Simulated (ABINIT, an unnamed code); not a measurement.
# Tb (P6_3/mmc): phonons and their coupling to the electrons, part 4 of 6

How strong is the electron-phonon coupling in Tb (P6_3/mmc)?

ABINIT 10.8.3; DFT PBE, scalar-relativistic, plane waves, PseudoDojo norm-conserving, 4f in core pseudopotentials.

So far. Step 7 (Interpolated phonon bands): All branches are real along the path. Step 8 (Density of states): At 300 K the heat capacity has reached 99 % of the Dulong-Petit value. The relaxed cell has a = 3.619, c = 5.682 Å (conventional setting).

## 10. Electron-phonon sums

The double-delta sum over the Fermi surface is done by tetrahedra, which need no width.

Contents of eph.abi:

```
# electron-phonon driver
optdriver 7
eph_task 1
getwfk_filepath "nscfo_WFK"
getddb_filepath "all_DDB"
getdvdb_filepath "all_DVDB"
ddb_ngqpt 3 3 2
eph_intmeth 2
eph_fsewin 0.15
symdynmat 0
dipdip 0
dipquad 0
quadquad 0
ph_ngqpt 12 12 12
ph_nqshift 1
ph_qshift 0.0 0.0 0.0
ph_intmeth 1
ph_smear 3.0 meV
ph_ndivsm 8
ph_nqpath 8
ph_qpath 
    0.0 0.0 0.0
    0.5 0.0 0.0
    0.33333333 0.33333333 0.0
    0.0 0.0 0.0
    0.0 0.0 0.5
    0.5 0.0 0.5
    0.33333333 0.33333333 0.5
    0.0 0.0 0.5
prtphdos 0

# basis, mesh and filling
ecut 21.0
ngkpt 18 18 12
nshiftk 1
shiftk 0.0 0.0 0.0
istwfk *1
occopt 7
tsmear 0.01
nband 18
nstep 100
diemac 1000000.0
prtebands 0
prtgsr 0

# cell and atoms
acell 3*1.0 Angstrom
rprim 
    3.61949028 0.0 0.0
    -1.80974514 3.134570531 0.0
    0.0 0.0 5.682184591
ntypat 1
znucl 65
natom 2
typat 1 1
xred 
    1/3 2/3 0.25
    2/3 1/3 0.75
pp_dirpath "./pseudo"
pseudos "Tb.upf"
```

Run with:

```bash
$ mrgdv merge all_DVDB dfpt_gammao_POT1 dfpt_gammao_POT3 dfpt_qo_DS1_POT1 dfpt_qo_DS1_POT2 dfpt_qo_DS1_POT3 dfpt_qo_DS2_POT1 dfpt_qo_DS2_POT3 dfpt_qo_DS3_POT1 dfpt_qo_DS3_POT3 dfpt_qo_DS4_POT1 dfpt_qo_DS4_POT2 dfpt_qo_DS4_POT3 dfpt_qo_DS5_POT1 dfpt_qo_DS5_POT3
$ OMP_NUM_THREADS=1 mpirun -n 4 abinit eph.abi > eph.log
```

eph.abo, the main output file:

```text
[banners, grids, parts of the stress and lines that vanish by symmetry left out]
- input  file    -> eph.abi
- output file    -> eph.abo
- root for input  files -> ephi
- root for output files -> epho

 Symmetries : space group P6_3/m m c (#194); Bravais hP (primitive hexag.)
================================================================================
 Values of the parameters that define the memory need of the present run
     intxc =       0    ionmov =       0      iscf =       7    lmnmax =       7
     lnmax =       7     mgfft =      48  mpssoang =       4    mqgrid =    3001
     natom =       2  nloc_mem =       1    nspden =       1   nspinor =       1
    nsppol =       1      nsym =      24    n1xccc =    2501    ntypat =       1
    occopt =       7   xclevel =       2
-    mband =          18        mffmem =           1         mkmem =          65
       mpw =        2031          nfft =       43200          nkpt =         259
================================================================================
================================================================================

--------------------------------------------------------------------------------
------------- Echo of variables that govern the present computation ------------
--------------------------------------------------------------------------------
-
- outvars: echo of selected default values
-   iomode0 =  0 , fftalg0 =312 , wfoptalg0 =  0
-
- outvars: echo of global parameters not present in the input file
-  max_nthreads =    1
-
 -outvars: echo values of preprocessed input variables --------
            acell      1.8897261259E+00  1.8897261259E+00  1.8897261259E+00 Bohr
              amu      1.58925340E+02
        ddb_ngqpt        3    3    2
           dipdip           0
          dipquad           0
             ecut      2.10000000E+01 Hartree
       eph_fsewin      1.50000000E-01 Hartree
-          fftalg         312
           istwfk        1    0    0    0    0    0    0    0    0    1
                         0    0    0    0    0    0    0    0    0    0
                         0    0    0    0    0    0    0    0    0    0
                         0    0    0    0    0    0    0    0    0    0
                         0    0    0    0    0    0    0    0    0    0
                       outvar_i_n : Printing only first  50 k-points.
              ixc     -101130
              kpt      0.00000000E+00  0.00000000E+00  0.00000000E+00
                       5.55555556E-02  0.00000000E+00  0.00000000E+00
                       1.11111111E-01  0.00000000E+00  0.00000000E+00
                       1.66666667E-01  0.00000000E+00  0.00000000E+00
                       [...]
                       outvar_i_n : Printing only first  50 k-points.
         kptrlatt       18    0    0      0   18    0      0    0   12
          kptrlen      1.23117216E+02
P           mkmem          65
            natom           2
            nband          18
            ngfft          30      30      48
             nkpt         259
            nstep         100
             nsym          24
           ntypat           1
              occ      2.000000  2.000000  2.000000  2.000000  2.000000  2.000000
                       2.000000  2.000000  2.000000  2.000000  2.000000  0.000000
                       0.000000  0.000000  0.000000  0.000000  0.000000  0.000000
                       2.000000  2.000000  2.000000  2.000000  2.000000  2.000000
                       [...]
                       prtocc : prtvol=0, do not print more k-points.
           occopt           7
        optdriver           7
       ph_intmeth        1
        ph_ndivsm           8
         ph_ngqpt       12   12   12
        ph_nqpath           8
         ph_smear      1.10247967E-04 Hartree
        prtebands           0
           prtgsr           0
         prtphdos           0
         quadquad           0
            rprim      3.6194902800E+00  0.0000000000E+00  0.0000000000E+00
                      -1.8097451400E+00  3.1345705310E+00  0.0000000000E+00
                       0.0000000000E+00  0.0000000000E+00  5.6821845910E+00
          spgroup         194
        symdynmat        0
           symrel      1  0  0   0  1  0   0  0  1      -1  0  0   0 -1  0   0  0 -1
                       0  1  0   1  0  0   0  0  1       0 -1  0  -1  0  0   0  0 -1
                       1  1  0  -1  0  0   0  0  1      -1 -1  0   1  0  0   0  0 -1
                      -1  0  0   1  1  0   0  0  1       1  0  0  -1 -1  0   0  0 -1
                       [...]
            tnons      0.0000000  0.0000000  0.0000000     0.0000000  0.0000000  0.0000000
                       0.0000000  0.0000000  0.5000000     0.0000000  0.0000000  0.5000000
                       0.0000000  0.0000000  0.5000000     0.0000000  0.0000000  0.5000000
                       0.0000000  0.0000000  0.0000000     0.0000000  0.0000000  0.0000000
                       [...]
            typat      1  1
              wtk        0.00026    0.00154    0.00154    0.00154    0.00154    0.00154
                         0.00154    0.00154    0.00154    0.00077    0.00154    0.00309
                         0.00309    0.00309    0.00309    0.00309    0.00309    0.00309
                         0.00154    0.00309    0.00309    0.00309    0.00309    0.00309
                       [...]
                       outvars : Printing only first  50 k-points.
           xangst      5.5614085108E-17  2.0897136873E+00  1.4205461478E+00
                       1.8097451400E+00  1.0448568437E+00  4.2616384433E+00
            xcart      1.0509538960E-16  3.9489865506E+00  2.6844431685E+00
                       3.4199226723E+00  1.9744932753E+00  8.0533295054E+00
             xred      3.3333333333E-01  6.6666666667E-01  2.5000000000E-01
                       6.6666666667E-01  3.3333333333E-01  7.5000000000E-01
            znucl       65.00000

================================================================================

 chkinp: Checking input parameters for consistency.

================================================================================
== DATASET  1 ==================================================================
-   mpi_nproc: 4, omp_nthreads: 1 (-1 if OMP is not activated)

--- !DatasetInfo
iteration_state: {dtset: 1, }
dimensions: {natom: 2, nkpt: 259, mband: 18, nsppol: 1, nspinor: 1, nspden: 1, mpw: 2031, }
cutoff_energies: {ecut:  21.0, pawecutdg:  -1.0, }
electrons: {nelect:   2.20000000E+01, charge:   0.00000000E+00, occopt:   7.00000000E+00, tsmear:   1.00000000E-02, }
meta: {optdriver: 7, eph_task: 1, }
...

 mkfilename: getwfk from: nscfo_WFK

 mkfilename: getddb from: all_DDB

 mkfilename: getdvdb from: all_DVDB

- Reading GS states from WFK file: nscfo_WFK
- Reading DDB from file: all_DDB
- Reading DVDB from file: all_DVDB

  ==== Info on the Cryst% object ====
 Real(R)+Recip(G) space primitive vectors, cartesian coordinates (Bohr,Bohr^-1):
 R(1)=  6.8398453  0.0000000  0.0000000  G(1)=  0.1462021  0.0844098  0.0000000
 R(2)= -3.4199227  5.9234798  0.0000000  G(2)=  0.0000000  0.1688197  0.0000000
 R(3)=  0.0000000  0.0000000 10.7377727  G(3)=  0.0000000  0.0000000  0.0931292
 Unit cell volume ucvol=  4.3504823E+02 bohr^3
 Angles (23,13,12)=  9.00000000E+01  9.00000000E+01  1.20000000E+02 degrees
 Time-reversal symmetry is present
 Reduced atomic positions [iatom, xred, symbol]:
    1)    0.3333333  0.6666667  0.2500000  Tb
    2)    0.6666667  0.3333333  0.7500000  Tb

 DDB file with 6 blocks has been read.
- Cannot find dielectric tensor and Born effective charges in DDB file: all_DDB
 Values initialized with zeros.
- Cannot find quadrupole tensor in DDB file: all_DDB
 Values initialized with zeros.
       Homogeneous q point set in the B.Z.
 Grid q points  :       18
  1)   0.00000000E+00  0.00000000E+00  0.00000000E+00
  2)   3.33333333E-01  0.00000000E+00  0.00000000E+00
  3)  -3.33333333E-01  0.00000000E+00  0.00000000E+00
  4)   0.00000000E+00  3.33333333E-01  0.00000000E+00
  5)   3.33333333E-01  3.33333333E-01  0.00000000E+00
  6)  -3.33333333E-01  3.33333333E-01  0.00000000E+00
  7)   0.00000000E+00 -3.33333333E-01  0.00000000E+00
  8)   3.33333333E-01 -3.33333333E-01  0.00000000E+00
  9)  -3.33333333E-01 -3.33333333E-01  0.00000000E+00
 10)   0.00000000E+00  0.00000000E+00  5.00000000E-01
 11)   3.33333333E-01  0.00000000E+00  5.00000000E-01
 12)  -3.33333333E-01  0.00000000E+00  5.00000000E-01
 13)   0.00000000E+00  3.33333333E-01  5.00000000E-01
 14)   3.33333333E-01  3.33333333E-01  5.00000000E-01
 15)  -3.33333333E-01  3.33333333E-01  5.00000000E-01
 16)   0.00000000E+00 -3.33333333E-01  5.00000000E-01
 17)   3.33333333E-01 -3.33333333E-01  5.00000000E-01
 18)  -3.33333333E-01 -3.33333333E-01  5.00000000E-01

 The interatomic forces have been obtained

--- Pseudopotential description ------------------------------------------------
- pspini: atom type   1  psp file is ./pseudo/Tb.upf

   1.26817954E+03                                ecore*ucvol(ha*bohr**3)
--------------------------------------------------------------------------------

 Linear tetrahedron method.
 Mesh step:  10.0 (meV) with npts: 5727
 From emin: -43.1 to emax:  14.1 (eV)
 Number of k-points in the IBZ: 259
 Fermi level:   6.67695665E+00 (eV)
 Total electron DOS at Fermi level in states/eV:   3.79185952E+00
 Total number of electrons at eF:   22.0

- Writing electron DOS to file: epho_EDOS

 ==== Fermi surface info ====
 FS integration done with tetrahedron method
 Total number of k-points in the full mesh: 3888
 For spin: 1
    Number of BZ k-points close to the Fermi surface: 3888 [100.0 %]
    Maximum number of bands crossing the Fermi level: 10
    min band: 9
    Max band: 18

 q-point =    0.000000E+00    0.000000E+00    0.000000E+00
 Mode number    Frequency (Ha)  Linewidth (Ha)  Lambda(q,n)
    1        0.000000E+00    0.000000E+00    0.000000E+00
    2        0.000000E+00    0.000000E+00    0.000000E+00
    3        0.000000E+00    0.000000E+00    0.000000E+00
    4        2.794165E-04    1.689940E-05    6.677510E-01
    5        2.794165E-04    1.766333E-05    6.979363E-01
    6        4.736236E-04    1.365690E-05    1.878160E-01

 q-point =    3.333333E-01    0.000000E+00    0.000000E+00
 Mode number    Frequency (Ha)  Linewidth (Ha)  Lambda(q,n)
    1        2.205890E-04    2.101714E-06    1.332457E-01
    2        2.350329E-04    1.447843E-06    8.085582E-02
    3        3.806290E-04    1.580364E-05    3.365122E-01
    4        3.926309E-04    2.819492E-06    5.642208E-02
    5        4.162455E-04    1.636730E-05    2.914238E-01
    6        4.645393E-04    2.967170E-06    4.241746E-02

 q-point =    3.333333E-01    3.333333E-01    0.000000E+00
 Mode number    Frequency (Ha)  Linewidth (Ha)  Lambda(q,n)
    1        3.465882E-04    1.243700E-05    3.194002E-01
    2        3.465882E-04    1.210274E-05    3.108162E-01
[...]
q-point =    0.000000E+00    0.000000E+00    5.000000E-01
 Mode number    Frequency (Ha)  Linewidth (Ha)  Lambda(q,n)
[...]
q-point =    3.333333E-01    0.000000E+00    5.000000E-01
 Mode number    Frequency (Ha)  Linewidth (Ha)  Lambda(q,n)
[...]
6        4.514815E-04    3.928585E-06    5.945706E-02

 q-point =    3.333333E-01    3.333333E-01    5.000000E-01
 Mode number    Frequency (Ha)  Linewidth (Ha)  Lambda(q,n)
    1        2.087852E-04    7.106652E-06    5.029362E-01
    2        2.087852E-04    7.043676E-06    4.984794E-01
    3        4.354555E-04    4.819466E-06    7.840769E-02
    4        4.354555E-04    4.702453E-06    7.650400E-02
    5        4.563021E-04    5.550238E-06    8.223446E-02
    6        4.563021E-04    5.593758E-06    8.287926E-02

 lambda=   0.9232

== END DATASET(S) ==============================================================
================================================================================

 -outvars: echo values of variables after computation
            acell      1.8897261259E+00  1.8897261259E+00  1.8897261259E+00 Bohr
           etotal      0.0000000000E+00
            fcart      0.0000000000E+00  0.0000000000E+00  0.0000000000E+00
           strten      0.0000000000E+00  0.0000000000E+00  0.0000000000E+00
================================================================================
```

Numbers from this step:

- electron-phonon coupling constant: 0.9232
- density of states at the Fermi level: 3.792 states/eV/cell
- logarithmic mean frequency weighted by the coupling: 101.3 K

Couplings of single modes at the solved wavevectors; frequencies and widths converted from Hartree. Mode couplings:

```
    q (fractions)  mode  frequency (cm⁻¹)  lambda  linewidth (GHz)
            0 0 0     4              61.3  0.6678            111.2
            0 0 0     5              61.3  0.6979            116.2
            0 0 0     6             103.9  0.1878            89.86
       0.3333 0 0     1              48.4  0.1332            13.83
       0.3333 0 0     2              51.6  0.0809             9.53
       0.3333 0 0     3              83.5  0.3365              104
       0.3333 0 0     4              86.2  0.0564            18.55
       0.3333 0 0     5              91.4  0.2914            107.7
       0.3333 0 0     6               102  0.0424            19.52
  0.3333 0.3333 0     1              76.1  0.3194            81.83
  0.3333 0.3333 0     2              76.1  0.3108            79.63
  0.3333 0.3333 0     3              76.7  0.1573            41.02
  0.3333 0.3333 0     4              76.7  0.1437            37.47
  0.3333 0.3333 0     5              92.7  0.0372            14.15
  0.3333 0.3333 0     6               101  0.1861            84.03
          0 0 0.5     1              45.3  0.0635             5.76
          0 0 0.5     2              45.3  0.0632             5.73
          0 0 0.5     3              45.3   0.063             5.71
          0 0 0.5     4              45.3  0.0637             5.78
          0 0 0.5     5              80.9  0.1177            34.07
          0 0 0.5     6              80.9  0.1177            34.07
     0.3333 0 0.5     1              64.2  0.1549            28.23
     0.3333 0 0.5     2              64.2  0.1548            28.23
     0.3333 0 0.5     3              67.8  0.1172            23.88
     0.3333 0 0.5     4              67.8  0.1172            23.88
     0.3333 0 0.5     5              99.1  0.0595            25.85
     0.3333 0 0.5     6              99.1  0.0595            25.85
0.3333 0.3333 0.5     1              45.8  0.5029            46.76
0.3333 0.3333 0.5     2              45.8  0.4985            46.35
0.3333 0.3333 0.5     3              95.6  0.0784            31.71
0.3333 0.3333 0.5     4              95.6  0.0765            30.94
0.3333 0.3333 0.5     5             100.1  0.0822            36.52
0.3333 0.3333 0.5     6             100.1  0.0829            36.81
```

The run also writes an interpolated α²F; it is smeared by 3 meV, which distorts soft spectra, and is not used here.

λ sums to 0.92 on the q mesh, where the acoustic modes at Γ count as zero; the strongest single coupling, 0.70, is that of mode 5 at q = (0 0 0) (the Gaussian sums give totals of 0.80 and 0.59), a spike that the Gaussian sums don't show.

(Continued in part 5 of 6.)

[Host names and launcher messages were left out of these logs when they were recorded.]

[Logs are printed without paths, hosts, clocks, repeated set-up lines and the standing remarks that a program may print on its own settings, such as how far it seeks lower states.]

[Hosts, paths, dates, database ids (printed as entryN), source tags and the programs' standing remarks are cut or masked in the printed files.]
